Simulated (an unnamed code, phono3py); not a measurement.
**CaO (Lime, Fm-3m): thermal conductivity with phono3py**

The second- and third-order constants of CaO (Lime) come from an earlier supercell run; what does phono3py make of them?

Experimental results on record:
- thermal conductivity 27 W/m/K near room temperature (given in “Combining the AFLOW GIBBS and Elastic Libraries to efficiently and robustly screen thermo-mechanical properties of solids”, 2017, arXiv:1611.05714)
- thermal conductivity 27 W/m/K near room temperature (given in “Predicting the lattice thermal conductivity of solids by solving the Boltzmann transport equation: AFLOW - AAPL an automated, accurate and efficient framework”, 2017, arXiv:1611.05481)

Method: DFT LDA, scalar-relativistic, plane waves, PAW; phono3py on the unnamed code's force constants, in phono3py 4.10.0.

## Step 1: The starting structure

Symmetry: Fm-3m, No. 225, cubic system. The conventional cell has a = 4.708 Å, b = 4.708 Å, c = 4.708 Å, α = 90.00°, β = 90.00°, γ = 90.00°. Nearest to Ca lie 6 O at 2.35 Å. Nearest to O lie 6 Ca at 2.35 Å. Farther neighbours and most contacts between anions are not listed.

As a file:

```cif
data_structure
_symmetry_space_group_name_H-M 'Fm-3m'
_symmetry_Int_Tables_number 225
_cell_length_a 4.7079
_cell_length_b 4.7079
_cell_length_c 4.7079
_cell_angle_alpha 90.000
_cell_angle_beta 90.000
_cell_angle_gamma 90.000
_cell_volume 104.35
loop_
_atom_site_label
_atom_site_type_symbol
_atom_site_symmetry_multiplicity
_atom_site_Wyckoff_symbol
_atom_site_fract_x
_atom_site_fract_y
_atom_site_fract_z
_atom_site_occupancy
Ca1 Ca 4 a 0.00000 0.00000 0.00000 1
O1 O 4 b 0.50000 0.00000 0.00000 1
```

## Step 2: Relaxation-time solution

The base run: each mode relaxes on its own with natural isotopes, and rates are split into normal and umklapp parts.

phono3py.yaml

```yaml
phono3py:
  version: "4.10.0"
  frequency_unit_conversion_factor: 15.633302
  symmetry_tolerance: 1.00000e-05

physical_unit:
  atomic_mass: "AMU"
  length: "angstrom"

space_group:
  type: "Fm-3m"
  number: 225
  Hall_symbol: "-F 4 2 3"

primitive_matrix:
- [  1.000000000000000,  0.000000000000000,  0.000000000000000 ]
- [  0.000000000000000,  1.000000000000000,  0.000000000000000 ]
- [  0.000000000000000,  0.000000000000000,  1.000000000000000 ]

supercell_matrix:
- [   3,   0,   0 ]
- [   0,   3,   0 ]
- [   0,   0,   3 ]

# [primitive_cell block left out]
unit_cell:
  lattice:
  - [     0.000000000000000,     2.353950934400000,     2.353950934400000 ] # a
  - [     2.353950934400000,     0.000000000000000,     2.353950934400000 ] # b
  - [     2.353950934400000,     2.353950934400000,     0.000000000000000 ] # c
  points:
  - symbol: Ca # 1
    coordinates: [  0.000000000000000,  0.000000000000000,  0.000000000000000 ]
    mass: 40.078000
    reduced_to: 1
  - symbol: O # 2
    coordinates: [  0.500000000000000,  0.500000000000000,  0.500000000000000 ]
    mass: 15.999000
    reduced_to: 2

# [supercell block left out]
phonon_supercell_matrix:
- [   6,   0,   0 ]
- [   0,   6,   0 ]
- [   0,   0,   6 ]

# [phonon_primitive_cell block left out]
# [phonon_supercell block left out]
nac:
  born_effective_charge:
  - # 1 (Ca)
    - [  2.375074346183468,  0.000000000000000,  0.000000000000000 ]
    - [  0.000000000000000,  2.375074346183468,  0.000000000000000 ]
    - [  0.000000000000000,  0.000000000000000,  2.375074346183468 ]
  - # 2 (O)
    - [ -2.375074346183468,  0.000000000000000,  0.000000000000000 ]
    - [  0.000000000000000, -2.375074346183468,  0.000000000000000 ]
    - [  0.000000000000000,  0.000000000000000, -2.375074346183468 ]
  dielectric_constant:
    - [  3.870107871076391,  0.000000000000000,  0.000000000000000 ]
    - [  0.000000000000000,  3.870107871076392,  0.000000000000000 ]
    - [  0.000000000000000,  0.000000000000000,  3.870107871076392 ]
  unit_conversion_factor: 14.399645
```

The run is started by

```sh
$ phono3py phono3py.yaml --mesh 23 23 23 --br --isotope --nu --ts 100 150 200 300 400 500 600 800
```

Output:

```text
Rust backend (phonors) using rayon (4 threads).
Running in phono3py.load mode.
Spglib version 2.8.0
----------------------------- General settings -----------------------------
Run mode: conductivity-RTA
HDF5 data compression filter: gzip
Crystal structure was read from "phono3py.yaml".
Supercell (dim): [3 3 3]
Phonon supercell (dim-fc2): [6 6 6]
Primitive matrix:
  [1. 0. 0.]
  [0. 1. 0.]
  [0. 0. 1.]
Spacegroup: Fm-3m (225)
Use -v option to watch primitive cell, unit cell, and supercell structures.
NAC parameters were read from "phono3py.yaml".
fc3 was read from "fc3.hdf5".
fc2 was read from "fc2.hdf5".
----------------------------- Force constants ------------------------------
Max drift of fc3: -0.00000000 (xyx) -0.00000000 (xyx) -0.00000000 (xxy)
Max drift of fc2: -0.00000000 (zz) -0.00000000 (zz)
--------------------------- Calculation settings ---------------------------
Non-analytical term correction (NAC): True
NAC unit conversion factor:  14.39964
BZ integration: Tetrahedron-method
Temperature:  100.0  150.0  200.0  300.0  400.0 ... 800.0
Cutoff frequency: 0.01
Mesh sampling: [ 23 23 23 ]
Generating grid system ... [ 23 23 23 ]
fc3-r2q-transformation over three atoms: True
--------------------------- Phonon calculations ----------------------------
Use NAC by Gonze et al. (no real space sum in current implementation)
  PRB 50, 13035(R) (1994), PRB 55, 10355 (1997)
  G-cutoff distance: 1.40, Number of G-points: 307, Lambda: 0.29
Running harmonic phonon calculations...
-------------------- Lattice thermal conductivity (RTA) --------------------
Running heat capacity calculations...
Running velocity calculations...
Running isotope scattering calculations with tetrahedron method...
======================= Grid point 0 (1/364) =======================
q-point: ( 0.00  0.00  0.00)
Boundary mean free path (millimeter): 1000.000
Mass variance parameters: 2.98e-04 3.36e-05
Number of triplets: 364
Frequency     group velocity (x, y, z)     |gv|
  -0.000   (   0.000    0.000    0.000)    0.000
  -0.000   (   0.000    0.000    0.000)    0.000
   0.000   (   0.000    0.000    0.000)    0.000
   8.697   (   0.000    0.000    0.000)    0.000
   8.697   (   0.000    0.000    0.000)    0.000
   8.697   (   0.000    0.000    0.000)    0.000
======================= Grid point 1 (2/364) =======================
q-point: ( 0.04  0.00  0.00)
Boundary mean free path (millimeter): 1000.000
Mass variance parameters: 2.98e-04 3.36e-05
Number of triplets: 1156
Frequency     group velocity (x, y, z)     |gv|
   0.807   ( -28.930   28.930   28.930)   50.108
   0.807   ( -28.930   28.930   28.930)   50.108
   1.306   ( -46.945   46.945   46.945)   81.312
   8.716   (  -1.425    1.425    1.425)    2.469
   8.716   (  -1.425    1.425    1.425)    2.469
  17.054   (   1.841   -1.841   -1.841)    3.188
[361 grid points left out]
======================= Grid point 2943 (364/364) =======================
q-point: (-0.26  0.48  0.22)
Boundary mean free path (millimeter): 1000.000
Mass variance parameters: 2.98e-04 3.36e-05
Number of triplets: 3180
Frequency     group velocity (x, y, z)     |gv|
   7.425   (  18.147    4.850    0.000)   18.784
   8.259   ( -18.829   19.884    0.000)   27.384
   8.351   (   2.359  -20.843   -0.000)   20.976
  10.439   (  13.397   15.465    0.000)   20.461
  10.662   (   1.521  -17.180   -0.000)   17.248
  11.257   ( -18.897    4.655   -0.000)   19.462
=================== End of collection of collisions ===================
----------- Thermal conductivity (W/m-k) with tetrahedron method -----------
#  T(K)        xx         yy         zz         yz         xz         xy
  100.0     150.571    150.571    150.571      0.000     -0.000     -0.000
  150.0      80.336     80.336     80.336      0.000     -0.000     -0.000
  200.0      56.772     56.772     56.772      0.000     -0.000     -0.000
  300.0      36.804     36.804     36.804      0.000     -0.000     -0.000
  400.0      27.512     27.512     27.512      0.000     -0.000     -0.000
  500.0      22.034     22.034     22.034      0.000     -0.000     -0.000
  600.0      18.397     18.397     18.397      0.000     -0.000     -0.000
  800.0      13.849     13.849     13.849      0.000     -0.000     -0.000

Thermal conductivity related properties were written into
"kappa-m232323.hdf5".
Summary of calculation was written in "phono3py.yaml".
```

It took 2.4 min on 4 threads of Arm Neoverse V1, shared host; peak memory 0.35 GiB.

Numbers from this step:

```
κ at 300 K                                       : 36.8 W/m/K
κ xx, yy, zz at 300 K                            : 36.8, 36.8, 36.8 W/m/K
normal share of three-phonon scattering at 300 K : 0.617
```

W/m/K. Kappa, by row:

| T (K) | xx | yy | zz | yz | xz | xy |
| --- | --- | --- | --- | --- | --- | --- |
| 100 | 150.6 | 150.6 | 150.6 | 0 | 0 | 0 |
| 150 | 80.34 | 80.34 | 80.34 | 0 | 0 | 0 |
| 200 | 56.77 | 56.77 | 56.77 | 0 | 0 | 0 |
| 300 | 36.8 | 36.8 | 36.8 | 0 | 0 | 0 |
| 400 | 27.51 | 27.51 | 27.51 | 0 | 0 | 0 |
| 500 | 22.03 | 22.03 | 22.03 | 0 | 0 | 0 |
| 600 | 18.4 | 18.4 | 18.4 | 0 | 0 | 0 |
| 800 | 13.85 | 13.85 | 13.85 | 0 | 0 | 0 |

The lattice thermal conductivity, xx by temperature:

| temperature (K) | lattice thermal conductivity, xx (W/m/K) |
| --- | --- |
| 100 | 151 |
| 150 | 80.3 |
| 200 | 56.8 |
| 300 | 36.8 |
| 400 | 27.5 |
| 500 | 22.0 |
| 600 | 18.4 |
| 800 | 13.8 |

Table of mean scattering rate at 300 K by frequency:

| frequency (THz) | normal (1/ps) | umklapp (1/ps) |
| --- | --- | --- |
| 0.36 | - | - |
| 1.07 | 0.0107 | 0.00126 |
| 1.78 | 0.0236 | 0.00774 |
| 2.49 | 0.0681 | 0.0234 |
| 3.20 | 0.141 | 0.0499 |
| 3.91 | 0.216 | 0.0878 |
| 4.62 | 0.187 | 0.0864 |
| 5.33 | 0.198 | 0.115 |
| 6.05 | 0.159 | 0.127 |
| 6.76 | 0.114 | 0.101 |
| 7.47 | 0.0983 | 0.103 |
| 8.18 | 0.0987 | 0.105 |
| 8.89 | 0.329 | 0.11 |
| 9.60 | 0.291 | 0.161 |
| 10.31 | 0.227 | 0.149 |
| 11.03 | 0.156 | 0.159 |
| 11.74 | 0.185 | 0.312 |
| 12.45 | 0.338 | 0.539 |
| 13.16 | 0.652 | 0.655 |
| 13.87 | 1.4 | 0.906 |
| 14.58 | 3.1 | 1.74 |
| 15.29 | 4.63 | 2.96 |
| 16.00 | 3.55 | 2.45 |
| 16.72 | 1.98 | 0.867 |

The base value at 300 K is 36.8 W/(m K).

The lattice thermal conductivity, xx is 36.8 W/m/K at 300 K, going as T^-1.0 above 200 K.

## Step 3: Two programs, one set of constants

This step: DFT LDA, scalar-relativistic, plane waves, PAW (unnamed code).

The unnamed code's figure includes its coherence part. Comparison, by row:

| T (K) | unnamed-code RTA (W/m/K) | phono3py RTA (W/m/K) | difference (%) |
| --- | --- | --- | --- |
| 100 | 150.7 | 150.6 | -0.07 |
| 150 | 80.46 | 80.34 | -0.15 |
| 200 | 56.92 | 56.77 | -0.26 |
| 300 | 36.98 | 36.8 | -0.49 |
| 400 | 27.71 | 27.51 | -0.72 |
| 500 | 22.25 | 22.03 | -0.99 |
| 600 | 18.62 | 18.4 | -1.18 |
| 800 | 14.1 | 13.85 | -1.77 |

## Step 4: Without isotopes, third order supercell 3×3×3, supercell 6×6×6

Leaving out the isotope term shows how much the natural mass disorder scatters.

This step: DFT LDA, scalar-relativistic, plane waves, PAW; phono3py on the unnamed code's force constants (phono3py 4.10.0).

phono3py.yaml is that of step 2.

The run is started by

```sh
$ phono3py phono3py.yaml --mesh 23 23 23 --br --ts 100 150 200 300 400 500 600 800
```

Output:

```text
[banner, memory and clock lines left out]
Rust backend (phonors) using rayon (4 threads).
Running in phono3py.load mode.
Spglib version 2.8.0
----------------------------- General settings -----------------------------
Run mode: conductivity-RTA
HDF5 data compression filter: gzip
Crystal structure was read from "phono3py.yaml".
Supercell (dim): [3 3 3]
Phonon supercell (dim-fc2): [6 6 6]
Primitive matrix:
  [1. 0. 0.]
  [0. 1. 0.]
  [0. 0. 1.]
Spacegroup: Fm-3m (225)
Use -v option to watch primitive cell, unit cell, and supercell structures.
NAC parameters were read from "phono3py.yaml".
fc3 was read from "fc3.hdf5".
fc2 was read from "fc2.hdf5".
----------------------------- Force constants ------------------------------
Max drift of fc3: -0.00000000 (xyx) -0.00000000 (xyx) -0.00000000 (xxy)
Max drift of fc2: -0.00000000 (zz) -0.00000000 (zz)
--------------------------- Calculation settings ---------------------------
Non-analytical term correction (NAC): True
NAC unit conversion factor:  14.39964
BZ integration: Tetrahedron-method
Temperature:  100.0  150.0  200.0  300.0  400.0 ... 800.0
Cutoff frequency: 0.01
Mesh sampling: [ 23 23 23 ]
Generating grid system ... [ 23 23 23 ]
fc3-r2q-transformation over three atoms: True
--------------------------- Phonon calculations ----------------------------
  PRB 50, 13035(R) (1994), PRB 55, 10355 (1997)
  G-cutoff distance: 1.40, Number of G-points: 307, Lambda: 0.29
Running harmonic phonon calculations...
-------------------- Lattice thermal conductivity (RTA) --------------------
Running heat capacity calculations...
Running velocity calculations...
======================= Grid point 0 (1/364) =======================
q-point: ( 0.00  0.00  0.00)
Boundary mean free path (millimeter): 1000.000
Number of triplets: 364
Frequency     group velocity (x, y, z)     |gv|
  -0.000   (   0.000    0.000    0.000)    0.000
  -0.000   (   0.000    0.000    0.000)    0.000
   0.000   (   0.000    0.000    0.000)    0.000
   8.697   (   0.000    0.000    0.000)    0.000
   8.697   (   0.000    0.000    0.000)    0.000
   8.697   (   0.000    0.000    0.000)    0.000
======================= Grid point 1 (2/364) =======================
q-point: ( 0.04  0.00  0.00)
Boundary mean free path (millimeter): 1000.000
Number of triplets: 1156
Frequency     group velocity (x, y, z)     |gv|
   0.807   ( -28.930   28.930   28.930)   50.108
   0.807   ( -28.930   28.930   28.930)   50.108
   1.306   ( -46.945   46.945   46.945)   81.312
   8.716   (  -1.425    1.425    1.425)    2.469
   8.716   (  -1.425    1.425    1.425)    2.469
  17.054   (   1.841   -1.841   -1.841)    3.188
[361 grid points left out]
======================= Grid point 2943 (364/364) =======================
q-point: (-0.26  0.48  0.22)
Boundary mean free path (millimeter): 1000.000
Number of triplets: 3180
Frequency     group velocity (x, y, z)     |gv|
   7.425   (  18.147    4.850    0.000)   18.784
   8.259   ( -18.829   19.884    0.000)   27.384
   8.351   (   2.359  -20.843   -0.000)   20.976
  10.439   (  13.397   15.465    0.000)   20.461
  10.662   (   1.521  -17.180   -0.000)   17.248
  11.257   ( -18.897    4.655   -0.000)   19.462
=================== End of collection of collisions ===================
----------- Thermal conductivity (W/m-k) with tetrahedron method -----------
#  T(K)        xx         yy         zz         yz         xz         xy
  100.0     180.968    180.968    180.968      0.000     -0.000     -0.000
  150.0      91.667     91.667     91.667      0.000     -0.000     -0.000
  200.0      62.657     62.657     62.657      0.000     -0.000     -0.000
  300.0      39.295     39.295     39.295      0.000     -0.000     -0.000
  400.0      28.903     28.903     28.903      0.000     -0.000     -0.000
  500.0      22.926     22.926     22.926      0.000     -0.000     -0.000
  600.0      19.019     19.019     19.019      0.000     -0.000     -0.000
  800.0      14.202     14.202     14.202      0.000     -0.000     -0.000

Thermal conductivity related properties were written into
"kappa-m232323.hdf5".
Summary of calculation was written in "phono3py.yaml".
```

It took 2.2 min on 4 threads; peak memory 0.35 GiB.

This step gave:

```
κ at 300 K            : 39.29 W/m/K
κ xx, yy, zz at 300 K : 39.29, 39.29, 39.29 W/m/K
```

W/m/K. Kappa, by row:

| T (K) | xx | yy | zz | yz | xz | xy |
| --- | --- | --- | --- | --- | --- | --- |
| 100 | 181 | 181 | 181 | 0 | 0 | 0 |
| 150 | 91.67 | 91.67 | 91.67 | 0 | 0 | 0 |
| 200 | 62.66 | 62.66 | 62.66 | 0 | 0 | 0 |
| 300 | 39.29 | 39.29 | 39.29 | 0 | 0 | 0 |
| 400 | 28.9 | 28.9 | 28.9 | 0 | 0 | 0 |
| 500 | 22.93 | 22.93 | 22.93 | 0 | 0 | 0 |
| 600 | 19.02 | 19.02 | 19.02 | 0 | 0 | 0 |
| 800 | 14.2 | 14.2 | 14.2 | 0 | 0 | 0 |

κ at 300 K goes from 36.8 in the base run to 39.3 W/(m K).

## Step 5: Another q-mesh, third order supercell 3×3×3, supercell 6×6×6

The q-mesh of the transport sums changes, with the same scattering terms.

phono3py.yaml is that of step 4.

The run is started by

```sh
$ phono3py phono3py.yaml --mesh 5 5 5 --br --isotope --ts 100 300 600
```

Output:

```text
[banner, memory and clock lines left out]
Rust backend (phonors) using rayon (4 threads).
Running in phono3py.load mode.
Spglib version 2.8.0
----------------------------- General settings -----------------------------
Run mode: conductivity-RTA
HDF5 data compression filter: gzip
Crystal structure was read from "phono3py.yaml".
Supercell (dim): [3 3 3]
Phonon supercell (dim-fc2): [6 6 6]
Primitive matrix:
  [1. 0. 0.]
  [0. 1. 0.]
  [0. 0. 1.]
Spacegroup: Fm-3m (225)
Use -v option to watch primitive cell, unit cell, and supercell structures.
NAC parameters were read from "phono3py.yaml".
fc3 was read from "fc3.hdf5".
fc2 was read from "fc2.hdf5".
----------------------------- Force constants ------------------------------
Max drift of fc3: -0.00000000 (xyx) -0.00000000 (xyx) -0.00000000 (xxy)
Max drift of fc2: -0.00000000 (zz) -0.00000000 (zz)
--------------------------- Calculation settings ---------------------------
Non-analytical term correction (NAC): True
NAC unit conversion factor:  14.39964
BZ integration: Tetrahedron-method
Temperature:  100.0  300.0  600.0
Cutoff frequency: 0.01
Mesh sampling: [ 5 5 5 ]
Generating grid system ... [ 5 5 5 ]
fc3-r2q-transformation over three atoms: True
--------------------------- Phonon calculations ----------------------------
  PRB 50, 13035(R) (1994), PRB 55, 10355 (1997)
  G-cutoff distance: 1.40, Number of G-points: 307, Lambda: 0.29
Running harmonic phonon calculations...
-------------------- Lattice thermal conductivity (RTA) --------------------
Running heat capacity calculations...
Running velocity calculations...
Running isotope scattering calculations with tetrahedron method...
======================= Grid point 0 (1/10) =======================
q-point: ( 0.00  0.00  0.00)
Boundary mean free path (millimeter): 1000.000
Mass variance parameters: 2.98e-04 3.36e-05
Number of triplets: 10
Frequency     group velocity (x, y, z)     |gv|
  -0.000   (   0.000    0.000    0.000)    0.000
  -0.000   (   0.000    0.000    0.000)    0.000
   0.000   (   0.000    0.000    0.000)    0.000
   8.697   (   0.000    0.000    0.000)    0.000
   8.697   (   0.000    0.000    0.000)    0.000
   8.697   (   0.000    0.000    0.000)    0.000
======================= Grid point 1 (2/10) =======================
q-point: ( 0.20  0.00  0.00)
Boundary mean free path (millimeter): 1000.000
Mass variance parameters: 2.98e-04 3.36e-05
Number of triplets: 19
Frequency     group velocity (x, y, z)     |gv|
   3.436   ( -22.498   22.498   22.498)   38.968
   3.436   ( -22.498   22.498   22.498)   38.968
   5.803   ( -42.598   42.598   42.598)   73.781
   9.096   (  -5.321    5.321    5.321)    9.217
   9.096   (  -5.321    5.321    5.321)    9.217
  16.620   (   7.017   -7.017   -7.017)   12.154
[7 grid points left out]
======================= Grid point 40 (10/10) =======================
q-point: ( 0.60  0.40  0.20)
Boundary mean free path (millimeter): 1000.000
Mass variance parameters: 2.98e-04 3.36e-05
Number of triplets: 39
Frequency     group velocity (x, y, z)     |gv|
   6.735   (   0.000    2.148   22.694)   22.795
   7.496   (  -0.000   26.443   12.247)   29.141
   9.120   (  -0.000    0.113  -10.443)   10.444
  10.111   (   0.000   -2.365   13.654)   13.858
  10.135   (  -0.000   14.726    3.999)   15.260
  12.424   (   0.000   -4.342  -38.370)   38.615
=================== End of collection of collisions ===================
----------- Thermal conductivity (W/m-k) with tetrahedron method -----------
#  T(K)        xx         yy         zz         yz         xz         xy
  100.0      72.718     72.718     72.718      0.000     -0.000     -0.000
  300.0      30.965     30.965     30.965      0.000     -0.000     -0.000
  600.0      16.315     16.315     16.315      0.000     -0.000     -0.000

Thermal conductivity related properties were written into
"kappa-m555.hdf5".
Summary of calculation was written in "phono3py.yaml".
```

Elapsed: 3.7 s, on 4 threads; peak memory 0.35 GiB.

This step gave:

```yaml
kappa_at_300_k: 30.96 W/m/K
kappa_xx_yy_zz_at_300_k: 30.96, 30.96, 30.96 W/m/K
```

W/m/K. Kappa, by row:

| T (K) | xx | yy | zz | yz | xz | xy |
| --- | --- | --- | --- | --- | --- | --- |
| 100 | 72.72 | 72.72 | 72.72 | 0 | 0 | 0 |
| 300 | 30.96 | 30.96 | 30.96 | 0 | 0 | 0 |
| 600 | 16.31 | 16.31 | 16.31 | 0 | 0 | 0 |

This mesh is too coarse for the transport sums: κ at 300 K comes out at 31.0 against 36.8 W/(m K) in the base run.

(Part 1 of 5 ends here.)

[Logs are printed without paths, hosts, clocks, repeated set-up lines and the standing remarks that a program may print on its own settings, such as how far it seeks lower states.]

[Hosts, paths, dates, database ids (printed as entryN), source tags and the programs' standing remarks are cut or masked in the printed files.]

[A step with changed settings may run another functional than the one named; its input shows which.]
